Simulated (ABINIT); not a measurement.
**Be2C (Fm-3m): G0W0 in ABINIT against the bands in the self-energy**

How does the gap of Be2C (Fm-3m) converge in the bands in the self-energy?

Calculated with ABINIT 10.8.3; PBE and many-body steps on it, plane waves.

The database entry behind the starting cell differs from later determinations by our own check (0.1 to 0.3 % short, probably kX units), so it need not match the best structure at ambient conditions.

## Step 1: Starting point

It takes space group Fm-3m (No. 225, cubic). Conventional cell: a = 4.330 Å, b = 4.330 Å, c = 4.330 Å, α = 90.00°, β = 90.00°, γ = 90.00°. Nearest to Be lie 4 C at 1.87 Å. Nearest to C lie 8 Be at 1.87 Å. Farther neighbours are not listed.

Structure file:

```cif
data_structure
_symmetry_space_group_name_H-M 'Fm-3m'
_symmetry_Int_Tables_number 225
_cell_length_a 4.3300
_cell_length_b 4.3300
_cell_length_c 4.3300
_cell_angle_alpha 90.000
_cell_angle_beta 90.000
_cell_angle_gamma 90.000
_cell_volume 81.18
loop_
_atom_site_label
_atom_site_type_symbol
_atom_site_symmetry_multiplicity
_atom_site_Wyckoff_symbol
_atom_site_fract_x
_atom_site_fract_y
_atom_site_fract_z
_atom_site_occupancy
Be1 Be 8 c 0.25000 0.75000 0.75000 1
C1 C 4 a 0.00000 0.00000 0.00000 1
```

The cell and positions come from the Crystallography Open Database and are kept as given unless a step says otherwise.

## Step 2: Screening, 4×4×4 mesh, 66 bands, screening to 217.7 eV

This step: ABINIT 10.8.3; RPA screening on PBE, plane waves, norm-conserving pseudopotentials.

The RPA dielectric matrix is built and inverted for each q.

File run.abi:

```
acell 3*1.0 Angstrom
rprim 
  -0.000000000000 2.165000000000 2.165000000000
  2.165000000000 0.000000000000 2.165000000000
  2.165000000000 2.165000000000 -0.000000000000
ntypat 2
znucl 4 6
natom 3
typat 1 1 2
xred 
  0.250000000000 0.250000000000 0.250000000000
  0.750000000000 0.750000000000 0.750000000000
  0.000000000000 0.000000000000 0.000000000000
pp_dirpath "pseudos"
pseudos "Be.upf, C.upf"
ecut 38
ngkpt 4 4 4
nshiftk 1
shiftk 0 0 0
kptopt 1
chksymbreak 0
istwfk *1
occopt 1
irdwfk 1
optdriver 3
nband 66
ecuteps 8
inclvkb 2
awtr 1
symchi 1
indata_prefix "in"
outdata_prefix "out"
tmpdata_prefix "tmp"
```

Run with:

```bash
$ OMP_NUM_THREADS=1 mpirun -n 4 abinit run.abi > log
```

The program printed:

```text
.Version 10.8.3 of ABINIT. v10.8.2 released Aug 2026.

 Symmetries : space group Fm -3 m (#225); Bravais cF (face-center cubic)
[... echo of the input left out ...]
== DATASET  1 ==================================================================
-   mpi_nproc: 4, omp_nthreads: 1 (-1 if OMP is not activated)

--- !DatasetInfo
iteration_state: {dtset: 1, }
dimensions: {natom: 3, nkpt: 8, mband: 66, nsppol: 1, nspinor: 1, nspden: 1, mpw: 1540, }
cutoff_energies: {ecut:  38.0, pawecutdg:  -1.0, }
electrons: {nelect:   1.20000000E+01, charge:   0.00000000E+00, occopt:   1.00000000E+00, tsmear:   1.00000000E-02, }

 SCREENING: Calculation of the susceptibility and dielectric matrices

 Based on a program developped by R.W. Godby, V. Olevano, G. Onida, and L. Reining.
 Incorporated in ABINIT by V. Olevano, G.-M. Rignanese, and M. Torrent.
.Using double precision arithmetic ; gwpc =  8

[... cell and pseudopotentials left out ...]
--------------------------------------------------------------------------------

 ==== K-mesh for the wavefunctions ====
 Number of points in the irreducible wedge :     8
[... list of points left out ...]
 Together with 48 symmetry operations and time-reversal symmetry
 yields    64 points in the full Brillouin Zone.

 ==== Q-mesh for the screening function ====
 Number of points in the irreducible wedge :     8
[... list of points left out ...]
 Together with 48 symmetry operations and time-reversal symmetry
 yields    64 points in the full Brillouin Zone.

 setmesh: FFT mesh size selected  =    24x   24x   24
          total number of points  =        13824

 vcoul_init : cutoff-mode = AUXILIARY_FUNCTION
 q-points for optical limit:   1
     1)      0.000010    0.000020    0.000030

- screening: taking advantage of time-reversal symmetry
- Maximum band index for partially occupied states nbvw = 6
- Remaining bands to be divided among processors   nbcw = 60
- Number of bands treated by each node ~15

 Number of electrons calculated from density =   12.0000; Expected =   12.0000
 average of density, n =  0.087616
 r_s =    1.3967
 omega_plasma =   28.5526 [eV]

 calculating chi0 at frequencies [eV] :
  1    0.000000E+00    0.000000E+00
  2    0.000000E+00    2.855263E+01

--------------------------------------------------------------------------------
  q-point number  1        q = ( 0.000000, 0.000000, 0.000000) [r.l.u.]
--------------------------------------------------------------------------------
[... chi0 elements left out ...]
 For q-point:  0.000010 0.000020 0.000030
  dielectric constant =   8.2650
  dielectric constant without local fields =   9.0220

  Average fulfillment of the sum rule on Im[epsilon] for q-point    1 :     77.96  [%]
[... wings left out ...]
  q-point number  2        q = ( 0.250000, 0.000000, 0.000000) [r.l.u.]
--------------------------------------------------------------------------------
[... chi0 elements left out ...]
  Average fulfillment of the sum rule on Im[epsilon] for q-point    2 :     87.71  [%]

 [... 6 further q-points ...]
```

The job ended after 5.4 s (4 MPI ranks of Arm Neoverse V2, shared host; peak memory 0.44 GiB; 21 s of CPU time).

This step gave:

```
ε∞ with local fields, on this mesh, along the program's q direction : 8.265
the same without local fields                                       : 9.022
plasma frequency                                                    : 28.55 eV
plane waves in the screening matrix                                 : 169
```

Local fields lower ε∞ by 8 %. On a Γ-centred mesh this coarse the value itself is usually too large, while a short band sum pulls it down.

## Step 3: 14 bands

This step: G0W0 on PBE, plane waves, norm-conserving pseudopotentials.

run.abi, as its differences from that of step 2:

```diff
@@ -24,8 +24,17 @@
 irdwfk 1
-optdriver 3
-nband 66
+optdriver 4
+nband 14
+gwcalctyp 0
+ecutsigx 38
+symsigma 1
+nkptgw 2
+kptgw 
+  0.0000000000 0.0000000000 0.0000000000
+  0.5000000000 0.5000000000 0.0000000000
+bdgw 
+  4 9
+  5 8
 ecuteps 8
-inclvkb 2
-awtr 1
-symchi 1
+irdscr 1
+ppmodel 1
 indata_prefix "in"
```

The program printed:

```text
.Version 10.8.3 of ABINIT. v10.8.2 released Aug 2026.

 Symmetries : space group Fm -3 m (#225); Bravais cF (face-center cubic)
[... echo of the input left out ...]
== DATASET  1 ==================================================================
-   mpi_nproc: 4, omp_nthreads: 1 (-1 if OMP is not activated)

--- !DatasetInfo
iteration_state: {dtset: 1, }
dimensions: {natom: 3, nkpt: 8, mband: 14, nsppol: 1, nspinor: 1, nspden: 1, mpw: 1540, }
cutoff_energies: {ecut:  38.0, pawecutdg:  -1.0, }
electrons: {nelect:   1.20000000E+01, charge:   0.00000000E+00, occopt:   1.00000000E+00, tsmear:   1.00000000E-02, }

 SIGMA: Calculation of the GW corrections

 Based on a program developped by R.W. Godby, V. Olevano, G. Onida, and L. Reining.
 Incorporated in ABINIT by V. Olevano, G.-M. Rignanese, and M. Torrent.
.Using double precision arithmetic ; gwpc =  8

[... cell and pseudopotentials left out ...]
--------------------------------------------------------------------------------

 ==== K-mesh for the wavefunctions ====
 Number of points in the irreducible wedge :     8
[... list of points left out ...]
 Together with 48 symmetry operations and time-reversal symmetry
 yields    64 points in the full Brillouin Zone.

 ==== Q-mesh for screening function ====
 Number of points in the irreducible wedge :     8
[... list of points left out ...]
 Together with 48 symmetry operations and time-reversal symmetry
 yields    64 points in the full Brillouin Zone.

 vcoul_init : cutoff-mode = AUXILIARY_FUNCTION
 q-points for optical limit:   1
     1)      0.000010    0.000020    0.000030
 setmesh: FFT mesh size selected  =    36x   36x   36
          total number of points  =        46656

 Number of electrons calculated from density =   12.0000; Expected =   12.0000
 average of density, n =  0.087616
 r_s =    1.3967
 omega_plasma =   28.5526 [eV]

 === KS Band Gaps ===
  >>>> For spin  1
   Minimum direct gap =   4.1717 [eV], located at k-point      :   0.0000  0.0000  0.0000
   Fundamental gap    =   1.1744 [eV], Top of valence bands at :   0.0000  0.0000  0.0000
                                       Bottom of conduction at :   0.5000  0.5000  0.0000
 SIGMA fundamental parameters:
 PLASMON POLE MODEL  1
 number of plane-waves for SigmaX                 1471
 number of plane-waves for SigmaC and W            169
 number of plane-waves for wavefunctions          1471
 number of bands                                    14
 number of independent spin polarizations            1
 number of spinorial components                      1
 number of k-points in IBZ                           8
 number of q-points in IBZ                           8
 number of symmetry operations                      48
 number of k-points in BZ                           64
 number of q-points in BZ                           64
 number of frequencies for dSigma/dE                 9
 frequency step for dSigma/dE [eV]                0.25
 number of omega for Sigma on real axis              0
 max omega for Sigma on real axis  [eV]           0.00
 zcut for avoiding poles [eV]                     0.10

 EPSILON^-1 parameters (SCR file):
 dimension of the eps^-1 matrix on file            169
 dimension of the eps^-1 matrix used               169
 number of plane-waves for wavefunctions          1471
 number of bands                                    66
 number of q-points in IBZ                           8
 number of frequencies                               2
 number of real frequencies                          1
 number of imag frequencies                          1

 matrix elements of self-energy operator (all in [eV])

 Perturbative Calculation

--- !SelfEnergy_ee
iteration_state: {dtset: 1, }
kpoint     : [   0.000,    0.000,    0.000, ]
spin       : 1
KS_gap     :    4.172
QP_gap     :    5.109
Delta_QP_KS:    0.938
data: !SigmaeeData |
     Band     E0 <VxcDFT>   SigX SigC(E0)      Z dSigC/dE  Sig(E)    E-E0       E
        4   8.015 -15.028 -17.183   3.083   0.815  -0.228 -14.272   0.756   8.771
        5   8.015 -15.028 -17.183   3.083   0.815  -0.228 -14.272   0.756   8.771
        6   8.015 -15.028 -17.183   3.083   0.815  -0.228 -14.272   0.756   8.771
        7  12.187 -11.931  -6.659  -3.251   0.838  -0.193 -10.237   1.694  13.880
        8  12.187 -11.931  -6.659  -3.251   0.838  -0.193 -10.237   1.694  13.880
        9  12.187 -11.931  -6.659  -3.251   0.838  -0.193 -10.237   1.694  13.880

--- !SelfEnergy_ee
iteration_state: {dtset: 1, }
kpoint     : [   0.500,    0.500,    0.000, ]
spin       : 1
KS_gap     :    5.895
QP_gap     :    6.887
Delta_QP_KS:    0.991
data: !SigmaeeData |
     Band     E0 <VxcDFT>   SigX SigC(E0)      Z dSigC/dE  Sig(E)    E-E0       E
        5   3.294 -13.356 -17.222   3.975   0.797  -0.255 -13.269   0.087   3.381
        6   3.294 -13.356 -17.222   3.975   0.797  -0.255 -13.269   0.087   3.381
        7   9.189 -11.110  -6.719  -3.101   0.836  -0.196 -10.032   1.078  10.268
        8  13.803 -12.523  -6.887  -3.771   0.831  -0.203 -10.973   1.550  15.353

== END DATASET(S) ==============================================================
================================================================================

 -outvars: echo values of variables after computation  --------
           etotal      0.0000000000E+00
            nband          14
             nkpt           8
          spgroup         225
 [... the other variables as echoed above ...]

 Calculation completed.
```

It took 2.2 s on 4 MPI ranks; peak memory 0.13 GiB.

This step gave:

```yaml
g0w0_gap_on_the_points_computed: 1.497 eV
starting_gap_on_the_mesh: 1.174 eV
k_of_the_valence_top: 0, 0, 0
k_of_the_conduction_bottom: 0.5, 0.5, 0
z_at_the_valence_top: 0.815
z_at_the_conduction_bottom: 0.836
least_direct_g0w0_gap_on_the_computed_points: 5.109 eV
```

## Step 4: 21 bands

The self-energy is evaluated for the states that the input lists, and the levels follow from it, in one-shot runs by the linearised quasiparticle equation.

run.abi, as its differences from that of step 3:

```diff
@@ -25,3 +25,3 @@
 optdriver 4
-nband 14
+nband 21
 gwcalctyp 0
```

The program printed:

```text
.Version 10.8.3 of ABINIT. v10.8.2 released Aug 2026.

 Symmetries : space group Fm -3 m (#225); Bravais cF (face-center cubic)
[... echo of the input left out ...]
== DATASET  1 ==================================================================
-   mpi_nproc: 4, omp_nthreads: 1 (-1 if OMP is not activated)

--- !DatasetInfo
iteration_state: {dtset: 1, }
dimensions: {natom: 3, nkpt: 8, mband: 21, nsppol: 1, nspinor: 1, nspden: 1, mpw: 1540, }
cutoff_energies: {ecut:  38.0, pawecutdg:  -1.0, }
electrons: {nelect:   1.20000000E+01, charge:   0.00000000E+00, occopt:   1.00000000E+00, tsmear:   1.00000000E-02, }

 SIGMA: Calculation of the GW corrections

 Based on a program developped by R.W. Godby, V. Olevano, G. Onida, and L. Reining.
 Incorporated in ABINIT by V. Olevano, G.-M. Rignanese, and M. Torrent.
.Using double precision arithmetic ; gwpc =  8

[... cell and pseudopotentials left out ...]
--------------------------------------------------------------------------------

 ==== K-mesh for the wavefunctions ====
 Number of points in the irreducible wedge :     8
[... list of points left out ...]
 Together with 48 symmetry operations and time-reversal symmetry
 yields    64 points in the full Brillouin Zone.

 ==== Q-mesh for screening function ====
 Number of points in the irreducible wedge :     8
[... list of points left out ...]
 Together with 48 symmetry operations and time-reversal symmetry
 yields    64 points in the full Brillouin Zone.

 vcoul_init : cutoff-mode = AUXILIARY_FUNCTION
 q-points for optical limit:   1
     1)      0.000010    0.000020    0.000030
 setmesh: FFT mesh size selected  =    36x   36x   36
          total number of points  =        46656

 Number of electrons calculated from density =   12.0000; Expected =   12.0000
[...]
number of omega for Sigma on real axis              0
 max omega for Sigma on real axis  [eV]           0.00
 zcut for avoiding poles [eV]                     0.10

 EPSILON^-1 parameters (SCR file):
 dimension of the eps^-1 matrix on file            169
 dimension of the eps^-1 matrix used               169
 number of plane-waves for wavefunctions          1471
 number of bands                                    66
 number of q-points in IBZ                           8
 number of frequencies                               2
 number of real frequencies                          1
 number of imag frequencies                          1

 matrix elements of self-energy operator (all in [eV])

 Perturbative Calculation

--- !SelfEnergy_ee
iteration_state: {dtset: 1, }
kpoint     : [   0.000,    0.000,    0.000, ]
spin       : 1
KS_gap     :    4.172
QP_gap     :    5.091
Delta_QP_KS:    0.919
data: !SigmaeeData |
     Band     E0 <VxcDFT>   SigX SigC(E0)      Z dSigC/dE  Sig(E)    E-E0       E
        4   8.015 -15.028 -17.183   2.498   0.808  -0.238 -14.752   0.277   8.292
        5   8.015 -15.028 -17.183   2.498   0.808  -0.238 -14.752   0.277   8.292
        6   8.015 -15.028 -17.183   2.498   0.808  -0.238 -14.752   0.277   8.292
[...]
--- !SelfEnergy_ee
iteration_state: {dtset: 1, }
kpoint     : [   0.500,    0.500,    0.000, ]
spin       : 1
KS_gap     :    5.895
QP_gap     :    6.822
Delta_QP_KS:    0.927
data: !SigmaeeData |
     Band     E0 <VxcDFT>   SigX SigC(E0)      Z dSigC/dE  Sig(E)    E-E0       E
[...]
7   9.189 -11.110  -6.719  -3.598   0.830  -0.205 -10.452   0.658   9.847
        8  13.803 -12.523  -6.887  -4.267   0.824  -0.213 -11.395   1.129  14.931

== END DATASET(S) ==============================================================
================================================================================

 -outvars: echo values of variables after computation  --------
           etotal      0.0000000000E+00
            nband          21
             nkpt           8
          spgroup         225
 [... the other variables as echoed above ...]

 Calculation completed.
```

It took 2.4 s on 4 MPI ranks; peak memory 0.13 GiB.

This step gave:

```
G0W0 gap on the points computed              : 1.555 eV
starting gap on the mesh                     : 1.174 eV
k of the valence top                         : 0, 0, 0
k of the conduction bottom                   : 0.5, 0.5, 0
Z at the valence top                         : 0.808
Z at the conduction bottom                   : 0.83
least direct G0W0 gap on the computed points : 5.09 eV
```

The gap on the mesh goes from 1.17 eV to 1.55 eV, a correction of +0.38 eV.

## Step 5: 41 bands

run.abi, as its differences from that of step 4:

```diff
@@ -25,3 +25,3 @@
 optdriver 4
-nband 21
+nband 41
 gwcalctyp 0
```

The program printed:

```text
.Version 10.8.3 of ABINIT. v10.8.2 released Aug 2026.

 Symmetries : space group Fm -3 m (#225); Bravais cF (face-center cubic)
[... echo of the input left out ...]
== DATASET  1 ==================================================================
-   mpi_nproc: 4, omp_nthreads: 1 (-1 if OMP is not activated)

--- !DatasetInfo
iteration_state: {dtset: 1, }
dimensions: {natom: 3, nkpt: 8, mband: 41, nsppol: 1, nspinor: 1, nspden: 1, mpw: 1540, }
cutoff_energies: {ecut:  38.0, pawecutdg:  -1.0, }
[...]
Band     E0 <VxcDFT>   SigX SigC(E0)      Z dSigC/dE  Sig(E)    E-E0       E
[...]
7   9.189 -11.110  -6.719  -3.967   0.827  -0.210 -10.760   0.350   9.540
        8  13.803 -12.523  -6.887  -4.752   0.820  -0.220 -11.799   0.724  14.527

== END DATASET(S) ==============================================================
================================================================================

 -outvars: echo values of variables after computation  --------
           etotal      0.0000000000E+00
            nband          41
             nkpt           8
          spgroup         225
 [... the other variables as echoed above ...]

 Calculation completed.
```

Run time: 3 s. Hardware: 4 MPI ranks; peak memory 0.13 GiB; 12 s of CPU time.

This step gave:

| Quantity | Value |
| --- | --- |
| G0W0 gap on the points computed | 1.709 eV |
| starting gap on the mesh | 1.174 eV |
| k of the valence top | 0, 0, 0 |
| k of the conduction bottom | 0.5, 0.5, 0 |
| least direct G0W0 gap on the computed points | 5.145 eV |

Against the run before, the gap moves by +0.154 eV.

## Step 6: 66 bands

run.abi, as its differences from that of step 5:

```diff
@@ -25,3 +25,3 @@
 optdriver 4
-nband 41
+nband 66
 gwcalctyp 0
```

The program printed:

```text
.Version 10.8.3 of ABINIT. v10.8.2 released Aug 2026.

 Symmetries : space group Fm -3 m (#225); Bravais cF (face-center cubic)
[... echo of the input left out ...]
== DATASET  1 ==================================================================
-   mpi_nproc: 4, omp_nthreads: 1 (-1 if OMP is not activated)

--- !DatasetInfo
iteration_state: {dtset: 1, }
dimensions: {natom: 3, nkpt: 8, mband: 66, nsppol: 1, nspinor: 1, nspden: 1, mpw: 1540, }
cutoff_energies: {ecut:  38.0, pawecutdg:  -1.0, }
[...]
Band     E0 <VxcDFT>   SigX SigC(E0)      Z dSigC/dE  Sig(E)    E-E0       E
[...]
7   9.189 -11.110  -6.719  -4.083   0.826  -0.211 -10.856   0.254   9.444
        8  13.803 -12.523  -6.887  -4.900   0.819  -0.221 -11.920   0.603  14.405

== END DATASET(S) ==============================================================
================================================================================

 -outvars: echo values of variables after computation  --------
           etotal      0.0000000000E+00
            nband          66
             nkpt           8
          spgroup         225
 [... the other variables as echoed above ...]

 Calculation completed.
```

Run time: 3.7 s. Hardware: 4 MPI ranks; peak memory 0.48 GiB; 15 s of CPU time.

This step gave:

```yaml
g0w0_gap_on_the_points_computed: 1.774 eV
starting_gap_on_the_mesh: 1.174 eV
k_of_the_valence_top: 0, 0, 0
k_of_the_conduction_bottom: 0.5, 0.5, 0
least_direct_g0w0_gap_on_the_computed_points: 5.186 eV
```

Against the run before, the gap moves by +0.065 eV.

## Step 7: The runs together

Times are wall times on 4 MPI ranks of Arm Neoverse V2, shared host, good to a factor of about two. A run's time includes the screening step that it read.

| run | mesh | bands | screening cutoff (eV) | DFT gap (eV) | gap on the mesh (eV) | direct (eV) | ε∞ used | time |
| --- | --- | --- | --- | --- | --- | --- | --- | --- |
| 14 bands | 4×4×4 | 14 | 217.7 | 1.174 | 1.497 | 5.109 | 8.27 | 7.6 s |
| 21 bands | 4×4×4 | 21 | 217.7 | 1.174 | 1.555 | 5.090 | 8.27 | 7.8 s |
| 41 bands | 4×4×4 | 41 | 217.7 | 1.174 | 1.709 | 5.145 | 8.27 | 8.4 s |
| 66 bands | 4×4×4 | 66 | 217.7 | 1.174 | 1.774 | 5.186 | 8.27 | 9.1 s |

## Step 8: What came out

| Item | Value |
| --- | --- |
| 14 bands | 1.497 eV |
| 21 bands | 1.555 eV |
| 41 bands | 1.709 eV |
| 66 bands | 1.774 eV |
| known limits | not at the basis limit; coarse k mesh |

The setting moved: bands in the self-energy. From 14 bands to 66 bands the gap moves by +0.28 eV. The last step still moves it by +0.065 eV. Bands and screening cutoff are coupled, so a series along one setting does not show full convergence. Bands and cutoff are finite, so the gap is not at the basis limit. The miss can reach some tenths of an eV and take either sign; the mesh is an error of its own. In the G0W0 runs levels were corrected at 2 k points alone, so a gap called «on the mesh» is the least over those, and an edge elsewhere would be missed. The 4×4×4 mesh is coarse for this cell, which bears on the long-range parts of exchange and screening.

[Paths, hosts, dates, memory and timing lines, banners, echoed tables and standing remarks are left out of the program output.]

[Logs are printed without paths, hosts, clocks, repeated set-up lines and the standing remarks that a program may print on its own settings, such as how far it seeks lower states.]

[Runs of the session that timed out or met a known fault of the program may be left out.]

[Hosts, paths, dates, database ids (printed as entryN), source tags and the programs' standing remarks are cut or masked in the printed files.]

[G0W0 gaps are taken among the corrected bands and points alone; a level outside them can change the order at an edge.]

[Where the unnamed code stands beside ABINIT at settings called matched, ABINIT's density can come from a denser mesh and the files from another edition; pairs whose starting gaps differed by over 0.03 eV were left out, so agreement reads better than it is.]
